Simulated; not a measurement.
**The vacancy V_Cs in CsBr (Pm-3m) at charge +1**

One charge state (+1) of a vacancy in CsBr (Pm-3m), run in a cell of 54 host atoms with 1 Cs taken out.

Main program and level: unnamed code; plane-wave PAW DFT, PBEsol and HSE06; relaxation and single points of a defect supercell at fixed charge in a uniform background.

This is a report of a sequence of runs, with most program output left out.

In doubt: the hybrid run may have settled on a false gap or state (step 3), so the values of those runs are not to be relied on; a hybrid run on one k-point (step 3), which bears on gaps, levels and energies.

## 1. Starting point

The cell holds 53 atoms: 26 Cs and 27 Br. Cell: a = 12.728 Å, b = 12.728 Å, c = 12.728 Å, α = 90.0°, β = 90.0°, γ = 90.0°. It derives from CsBr (space group Pm-3m). Nearest the centre at fractional (0.667, 0.667, 0.667): Br28 at 3.67 Å, Br30 at 3.67 Å, Br46 at 3.67 Å, Br34 at 3.67 Å, Br36 at 3.67 Å, Br48 at 3.67 Å, Br52 at 3.67 Å, Br53 at 3.67 Å. The cell carries charge +1.

Coordinates:

```xyz
53
Lattice="12.7279 0.0000 0.0000 0.0000 12.7279 0.0000 0.0000 0.0000 12.7279" Properties=species:S:1:pos:R:3 pbc="T T T"
Cs    0.0000    0.0000    0.0000
Br    2.1213    2.1213    2.1213
Cs    0.0000    0.0000    4.2426
Br    2.1213    2.1213    6.3640
Cs    0.0000    0.0000    8.4853
Br    2.1213    2.1213   10.6066
Cs    0.0000    4.2426    0.0000
Br    2.1213    6.3640    2.1213
Cs    0.0000    4.2426    4.2426
Br    2.1213    6.3640    6.3640
Cs    0.0000    4.2426    8.4853
Br    2.1213    6.3640   10.6066
Cs    0.0000    8.4853    0.0000
Br    2.1213   10.6066    2.1213
Cs    0.0000    8.4853    4.2426
Br    2.1213   10.6066    6.3640
Cs    0.0000    8.4853    8.4853
Br    2.1213   10.6066   10.6066
Cs    4.2426    0.0000    0.0000
Br    6.3640    2.1213    2.1213
Cs    4.2426    0.0000    4.2426
Br    6.3640    2.1213    6.3640
Cs    4.2426    0.0000    8.4853
Br    6.3640    2.1213   10.6066
Cs    4.2426    4.2426    0.0000
Br    6.3640    6.3640    2.1213
Cs    4.2426    4.2426    4.2426
Br    6.3640    6.3640    6.3640
Cs    4.2426    4.2426    8.4853
Br    6.3640    6.3640   10.6066
Cs    4.2426    8.4853    0.0000
Br    6.3640   10.6066    2.1213
Cs    4.2426    8.4853    4.2426
Br    6.3640   10.6066    6.3640
Cs    4.2426    8.4853    8.4853
Br    6.3640   10.6066   10.6066
Cs    8.4853    0.0000    0.0000
Br   10.6066    2.1213    2.1213
Cs    8.4853    0.0000    4.2426
Br   10.6066    2.1213    6.3640
Cs    8.4853    0.0000    8.4853
Br   10.6066    2.1213   10.6066
Cs    8.4853    4.2426    0.0000
Br   10.6066    6.3640    2.1213
Cs    8.4853    4.2426    4.2426
Br   10.6066    6.3640    6.3640
Cs    8.4853    4.2426    8.4853
Br   10.6066    6.3640   10.6066
Cs    8.4853    8.4853    0.0000
Br   10.6066   10.6066    2.1213
Cs    8.4853    8.4853    4.2426
Br   10.6066   10.6066    6.3640
Br   10.6066   10.6066   10.6066
```

The host's dielectric constants go in as inputs: 2.98 for the electrons alone, 12.13 with the ions, from a response run on this crystal (DFPT, PBEsol) at that run's own cell.

The cell's shortest repeat is 12.7 Å.

## 2. Relaxing the atoms, PBEsol

Each atom starts 0.05 Å or so off its site in a random direction: a symmetric start keeps its symmetry, and would miss off-centre moves and Jahn–Teller distortions. Forces are taken at one point at (¼, ¼, ¼). The cell holds 1 electron fewer than the neutral one, with a uniform background that keeps it neutral on the whole.

A first try with fixed occupations did not converge (80 cycles in all, 1.9 min). This run has a Fermi–Dirac width of 0.01 eV.

qp1.relax_smeared/input.yaml reads:

```yaml
crystal:
  lattice:
    - [4.24264393, 0.0, 0.0]
    - [0.0, 4.24264393, 0.0]
    - [0.0, 0.0, 4.24264393]
  atoms:
    - { symbol: Cs, position: [0.0, 0.0, 0.0] }
    - { symbol: Br, position: [0.5, 0.5, 0.5] }
  supercell: [3, 3, 3]
  defects: [{ vacancy: 52 }]
total_charge: 1
basis:
  ecutwfc: 420
  xc_grid: 2
hamiltonian:
  xc: pbesol
  pseudopotentials: { kind: paw, paw: { folder: soft_1 }, xc_functional: pbe }
kpoints:
  mp_grid: { grid: [1, 1, 1], shift: [0.25, 0.25, 0.25] }
scf:
  occupations: { method: fermi_dirac, width: 0.01 }
  max_iter: 80
output:
  forces: true
  charged_corrections:
    epsilon: 2.98
    static_epsilon: 12.13
    defect_position: [0.666667, 0.666667, 0.666667]
relax:
  f_tol: 0.02
  max_steps: 60
  random_displacement: { amplitude: 0.05, seed: 3959 }
checkpoint:
  write: "../qp1.relax_smeared.run"
  compress: false
  write_wavefunctions: true
  write_every: 100000
```

Command:

```bash
dft run input.yaml --threads 4 --pin off --max-ram 14131MiB --backend cpu --events-out ev --progress --plain --runs-dir out
```

Elapsed: 3.3 min, on 4 threads of Arm Neoverse V1, shared host; peak memory 3 GiB.

Step by step:

| step | energy less that of the first step (eV) | largest force component (eV/Å) |
| --- | --- | --- |
| 1 | 0.0000 | 0.2430 |
| 2 | -0.1689 | 0.1551 |
| 3 | -0.2186 | 0.1138 |
| 4 | -0.2803 | 0.0120 |
| 5 | -0.2803 | 0.0117 |

The atoms that moved most (Å, from the sites as typed, ahead of the random displacement, the mean shift of all atoms taken out):

| atom | dx | dy | dz | length |
| --- | --- | --- | --- | --- |
| Cs47 | 0.001 | 0.182 | 0.001 | 0.182 |
| Cs49 | -0.001 | -0.002 | -0.182 | 0.182 |
| Cs35 | 0.180 | 0.000 | 0.001 | 0.180 |
| Cs17 | -0.179 | -0.001 | 0.000 | 0.179 |
| Cs51 | 0.000 | 0.000 | 0.177 | 0.177 |
| Cs41 | -0.001 | -0.177 | 0.000 | 0.177 |
| Br46 | 0.082 | -0.089 | -0.090 | 0.150 |
| Br36 | -0.081 | 0.090 | 0.089 | 0.150 |

The largest force component ends at 0.0117 eV/Å, within the tolerance of 0.02 eV/Å. The energy fell by 0.28 eV, counted from the randomly displaced start.

The atoms nearest to the centre after the run:

| atom | distance (Å) |
| --- | --- |
| Br28 | 3.813 |
| Br53 | 3.813 |
| Br46 | 3.819 |
| Br52 | 3.819 |
| Br48 | 3.821 |
| Br34 | 3.825 |
| Br30 | 3.827 |
| Br36 | 3.829 |

## 3. Relaxation, HSE06

A change of functional changes the forces, most of all where a carrier localises, so the structure is relaxed again under HSE06.

The sampling is now the zone centre alone.

qp1.hrelax/input.yaml reads:

```yaml
crystal:
  checkpoint: "../qp1.relax_smeared.run"
  host: checkpoint
total_charge: 1
basis:
  ecutwfc: 420
  xc_grid: 2
hamiltonian:
  xc: hse06
  pseudopotentials: { kind: paw, paw: { folder: soft_1 } }
kpoints:
  mp_grid: { grid: [1, 1, 1] }
scf:
  occupations: { method: fermi_dirac, width: 0.01 }
  max_iter: 80
output:
  forces: true
  charged_corrections:
    epsilon: 2.98
    static_epsilon: 12.13
    defect_position: [0.666667, 0.666667, 0.666667]
relax:
  f_tol: 0.03
  max_steps: 40
  escape_saddle: false
checkpoint:
  read: "../qp1.relax_smeared.run"
  write: "../qp1.hrelax.run"
  compress: false
  write_wavefunctions: true
  write_every: 100000
```

Wall time 51 min (4 threads); peak memory 4.6 GiB.

Step by step:

| step | energy less that of the first step (eV) | largest force component (eV/Å) |
| --- | --- | --- |
| 1 | 0.0000 | 0.0385 |
| 2 | -0.0080 | 0.0157 |

The atoms that moved most (Å):

| atom | dx | dy | dz | length |
| --- | --- | --- | --- | --- |
| Br48 | -0.015 | 0.013 | -0.011 | 0.023 |
| Br30 | 0.015 | 0.011 | -0.013 | 0.023 |
| Br52 | -0.015 | -0.011 | 0.013 | 0.022 |
| Br34 | 0.015 | -0.013 | 0.011 | 0.022 |
| Br46 | -0.010 | 0.014 | 0.014 | 0.022 |
| Br36 | 0.010 | -0.014 | -0.014 | 0.022 |
| Br53 | -0.006 | -0.013 | -0.013 | 0.019 |
| Br28 | 0.006 | 0.012 | 0.013 | 0.019 |

The largest force component ends at 0.0157 eV/Å, within the tolerance of 0.03 eV/Å. The energy fell by 0.01 eV.

The atoms nearest to the centre after the run:

| atom | distance (Å) |
| --- | --- |
| Br28 | 3.795 |
| Br53 | 3.795 |
| Br52 | 3.797 |
| Br46 | 3.797 |
| Br48 | 3.799 |
| Br34 | 3.802 |
| Br30 | 3.804 |
| Br36 | 3.807 |

## 4. Single point

The energy is taken again at one point at (¼, ¼, ¼), on the same structure. This run also reports how far each state near the gap is spread.

The sampling is now one point at (¼, ¼, ¼).

qp1.hybq/input.yaml reads:

```yaml
crystal:
  checkpoint: "../qp1.hrelax.run"
  host: checkpoint
total_charge: 1
basis:
  ecutwfc: 420
  xc_grid: 2
hamiltonian:
  xc: hse06
  pseudopotentials: { kind: paw, paw: { folder: soft_1 } }
kpoints:
  mp_grid: { grid: [1, 1, 1], shift: [0.25, 0.25, 0.25] }
scf:
  occupations: { method: fermi_dirac, width: 0.01 }
  max_iter: 80
output:
  forces: true
  charged_corrections:
    epsilon: 2.98
    static_epsilon: 12.13
    defect_position: [0.666667, 0.666667, 0.666667]
  eigenvalues: true
  eigenstates: { localisation: true }
  populations: true
checkpoint:
  read: "../qp1.hrelax.run"
  write: "../qp1.hybq.run"
  compress: false
  write_wavefunctions: false
  write_every: 100000
```

The job ended after 24 min (4 threads; peak memory 5.6 GiB).

The run was cut off at its time limit.

## 5. Summary of results

```yaml
charge: +1
total_moment: none, the run has no spin polarisation
energy_over_the_lowest_state_of_this_charge_uncorrected: 0.11 eV
energy_gained_in_the_first_finished_relaxation_of_this_state_as_set_up: 0.28 eV, from the randomly displaced start
largest_displacement_from_the_ideal_sites_hse06: 0.19 Å, counted against the far atoms
atoms_nearest_to_the_centre_hse06: Br 3.79, Br 3.80, Br 3.80, Br 3.80, Br 3.80, Br 3.80, Br 3.80, Br 3.81 Å
```

In words: At charge +1 the cell relaxes by 0.28 eV from its start (a figure that depends in part on that start) in its first finished relaxation; after the last one (HSE06) atoms stand up to 0.19 Å from the ideal sites. Another run of this charge, with another spin or start, lies 0.11 eV lower under HSE06 at the zone centre alone, a margin that sampling or further relaxation can turn. The energy fell by 0.280 eV from the randomly displaced start; against the sites as typed, Cs47 ends farthest off, by 0.18 Å, once the mean shift is taken out. Under HSE06, first to last step the energy falls by 0.008 eV; the largest move, 0.023 Å, is that of Br48 and 4 other atoms alike. Fixed occupations did not converge here, and a width of 0.01 eV did. The character of the states at the filling edge was not obtained, because no run with that analysis finished for this charge. What this leaves open: sampling at the zone centre alone can move energies of charged and open-shell states by tenths of an eV or more in cells of this size; spin–orbit coupling, which can matter with heavy atoms, is left out.

[Logs are printed without paths, hosts, clocks, repeated set-up lines and the standing remarks that a program may print on its own settings, such as how far it seeks lower states.]

[Hosts, paths, dates, database ids (printed as entryN), source tags and the programs' standing remarks are cut or masked in the printed files.]

[A defect's name tells the site on which it was built; relaxed atoms can leave that site.]

[For some hosts the program warned that the k-mesh of the response run may be too coarse for force constants and the static dielectric constant; such warnings are not shown here.]
